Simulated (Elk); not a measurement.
# Strontium chloride: the rise of the dielectric function over the RPA from a bootstrap long-range kernel

The refractive index of a transparent crystal such as SrCl₂, a host for light-emitting ions, follows from its dielectric function below the absorption edge. The random-phase approximation (RPA) leaves out the attraction between the excited electron and its hole. We ask how much a simple kernel that imitates this attraction raises the RPA result, at zero frequency and at one photon energy below the edge.

## From the Dyson equation to a closed form

Let χ₀ be the response of independent particles and v̄ the Coulomb interaction without its long-range term v₀ = 4π/q² (atomic units). The response χ̄ obeys

χ̄ = χ₀ + χ₀(v̄ + f_xc)χ̄

and the macroscopic dielectric function is

ε = 1 − v₀χ̄₀₀

All quantities are matrices in the reciprocal-lattice vectors; the element 00 is the head. The crystal is cubic, so ε is a single number at each frequency.

The first approximation is to let f_xc = −α/q² act on the head alone. For such a kernel the head obeys exactly

1/χ̄₀₀ = 1/χ̄₀₀(RPA) + α/q²

The local fields are already inside the RPA head. In terms of ε this reads

ε − 1 = (ε_RPA − 1) / [1 − (α/4π)(ε_RPA − 1)]

The second approximation is to take α as independent of frequency and fix it by the bootstrap condition f_xc = ε⁻¹(0)/χ₀(0). With ε₀ the static constant of independent particles,

α/4π = 1/[ε(0)(ε₀ − 1)]

Since α depends on the ε(0) it produces, the two equations are solved together. With x = ε_RPA(0) − 1 and x₀ = ε₀ − 1,

x₀ε² − (x + x₀ + xx₀)ε + x = 0

The left side is negative at ε = 1, so one root lies on each side of 1, and the larger is the physical one.

A third, optional approximation sets ε₀ ≈ ε_RPA. Then (ε − 1)² = εx, which can be rearranged to

ε = ε_RPA + 1 − 1/ε

In this version the rise is always less than one unit and tends to one for large ε.

## The numbers for SrCl₂

The cell is that of the cubic fluorite-type phase. Starting structures of one or more of the runs were taken from the Crystallography Open Database.

| quantity | symbol | value | unit | origin |
| --- | --- | --- | --- | --- |
| origin of the cell | cell | measured (diffraction) | – | structure |
| k-point mesh of the calculation | k | 6×6×6 | – | setting of the run |
| Lorentzian broadening of the spectrum | η | 0.15 | eV | setting of the run |
| least direct gap on the mesh, scissors shift included | E_g^dir | 5.188 | eV | computed [1] |
| scissors shift in both calculations | Δ | 0 | eV | chosen condition |
| static RPA dielectric constant with local fields | ε_RPA(0) | 2.790 | – | computed [2] |
| photon energy below the edge | E_b | 3.64 | eV | chosen condition |
| RPA ε₁ there | ε_RPA(E_b) | 3.169 | – | computed [2] |
| static constant without local fields (independent particles) | ε_IP(0) | 3.215 | – | computed [2] |

[1] Computed: Elk 11.2.3, DFT, LDA, all-electron APW+lo, Dirac cores, scalar-relativistic bands, ground state.

[2] Computed: Elk 11.2.3, DFT, LDA, all-electron APW+lo, Dirac cores, scalar-relativistic bands, linear-response TDDFT, optical limit.

**Susceptibilities.** With and without local fields,

x = 2.790 − 1 = 1.790

x₀ = 3.215 − 1 = 2.215

**Static constant with ε₀ ≈ ε_RPA.**

ε⁽¹⁾(0) = 1 + x/2 + √(x²/4 + x) = 1 + 1.790/2 + √2.591 = 3.505

The rise is 0.715, below one unit as required.

**Static constant with ε₀ kept.** The linear coefficient is

b = x + x₀ + xx₀ = 1.790 + 2.215 + 1.790 × 2.215 = 7.970

and the larger root is

ε(0) = [b + √(b² − 4xx₀)]/(2x₀)

ε(0) = [7.970 + √(7.970² − 15.86)]/(2 × 2.215) = (7.970 + 6.904)/(2 × 2.215) = 3.358

The rise over the RPA is

δε = 3.358 − 2.790 = 0.568

**Strength of the kernel.** This is a pure number:

α = 4π/[ε(0)x₀] = 4π/(3.358 × 2.215) = 1.69

**Below the edge.** At 3.64 eV we use the real part ε₁ alone. The photon energy lies about ten broadening widths below the least direct gap, and any absorption there comes only from the broadening.

ε(E_b) = 1 + (3.169 − 1)/[1 − 1.69 × (3.169 − 1)/(4π)] = 1 + 2.169/0.7083 = 4.062

n(E_b) = √4.062 = 2.015

The rise is now 0.893. It exceeds the static one because ε_RPA − 1 has grown and the denominator has shrunk.

**Condition for a bound exciton.** The denominator vanishes when the RPA function reaches

ε_c = 1 + 4π/α = 1 + 4π/1.69 = 8.44

The value at 3.64 eV is far from this. Nearer the edge ε_RPA grows, but in three dimensions it stays finite there, so a pole is not assured.

| step | symbol | value | unit |
| --- | --- | --- | --- |
| static RPA susceptibility | x | 1.790 | – |
| independent-particle susceptibility | x_0 | 2.215 | – |
| static constant, bootstrap with ε₀ ≈ ε_RPA | ε^(1)(0) | 3.505 | – |
| linear coefficient of the quadratic | b | 7.970 | – |
| static constant, bootstrap with ε₀ kept | ε(0) | 3.358 | – |
| strength of the kernel | α | 1.69 | – |
| rise over the RPA | δε | 0.568 | – |
| ε₁ at the chosen energy with the kernel | ε(E_b) | 4.062 | – |
| refractive index there | n(E_b) | 2.015 | – |
| RPA ε₁ needed for a bound exciton | ε_c | 8.44 | – |

## Against the full matrix solution

The reference is a calculation on the same LDA footing, with the kernel on all reciprocal-lattice vectors. It tests the head-only closure, not the agreement of either result with a measured crystal.

| quantity | model | reference value | unit | model less reference |
| --- | --- | --- | --- | --- |
| static constant, against the full matrix solution with the kernel on all reciprocal-lattice vectors | 3.358 | 3.251 (a) | – | +0.11 (+3.3 %) |
| static constant with ε₀ ≈ ε_RPA, same reference | 3.505 | 3.251 (a) | – | +0.25 (+7.8 %) |
| rise over the RPA | 0.568 | 0.461 (a) | – | +0.107 (+23 %) |
| ε₁ below the edge | 4.062 | 3.888 (a) | – | +0.17 (+4.5 %) |

(a) Full calculation, as in [2].

The fair measure is the rise, since the RPA part is common to both sides. The closed form overstates it by about a quarter at both energies. Replacing ε₀ by ε_RPA adds a further 0.147 to the static constant: it puts a smaller susceptibility in the denominator of α and so makes the kernel too strong.

The remaining excess must come from kernel elements outside the head. Those between finite vectors weaken the local fields. Local fields lower ε here, so this effect alone would put the full result above the closed form, which is the wrong sign. The elements that couple the head to finite vectors act the other way.

This can be argued with a single finite vector G, to first order in the kernel and with RPA screening. Let P = −v^½χ₀v^½, with P₀₀ = x₀, P₀G = p and P_GG = g. The scaled RPA response Π = −v^½χ̄v^½ then has Π₀₀ = x and Π₀G = p/(1 + g). The scaled attraction is K = ε⁻¹/x₀, whose elements K₀G and K_GG stand in the ratio −p to 1 + x₀. Beyond the head term, ε changes by

2Π₀₀Π₀G K₀G + Π₀G² K_GG

The ratio of the first term to the second is

−2x(1 + g)/(1 + x₀)

For SrCl₂ 2x is larger than 1 + x₀, and g is not negative, so the lowering wins. This estimate gives the right sign for the miss, but it is an argument and not a proof; the size would need the whole matrix.

## What the result means for the crystal

Within this model the kernel raises the static constant by 0.568 in the closed form and by 0.461 in the full solution. At 3.64 eV the closed form gives a rise of 0.893, and the full solution one of about 0.72 (3.888 less the RPA value 3.169). For SrCl₂ the closed form is therefore good to a few per cent in ε, but only to about a quarter in the excitonic correction itself.

Neither set should be read as a prediction of the measured refractive index. No scissors shift was applied, and the LDA gap is probably too small: a calculation with the modified Becke–Johnson potential on the same structure gives a direct gap of about 7.5 eV. Too small a gap tends to make the RPA constant too large, and the kernel raises it further. A prediction would correct the gap first and then determine α anew.

The absorption spectrum above the edge follows from the same law when the complex ε_RPA is inserted. Once the gap is corrected, comparing its first peak with a measured one would test whether a single static α can serve both the transparent region and the exciton. It cannot yield a series of bound states.

Wall times in the study that this comes from, which may hold more runs than are used here (Elk, SrCl2, 3 atoms, k-mesh 6×6×6), all on 4 threads of Arm Neoverse N1, shared host:

| run | level | local-field cutoff | runs | wall time |
| --- | --- | --- | --- | --- |
| SCF | LDA, LAPW | – | 1 | 9.8 s |
| – | LDA, LAPW | 2 1/bohr | 2 | 2.2 to 2.3 min each |
| SCF | PBE, LAPW | – | 1 | 12 s |
| SCF | mBJ, LAPW | – | 1 | 65 s |
| SCF | mBJ, LAPW, spin-orbit | – | 1 | 47 s |
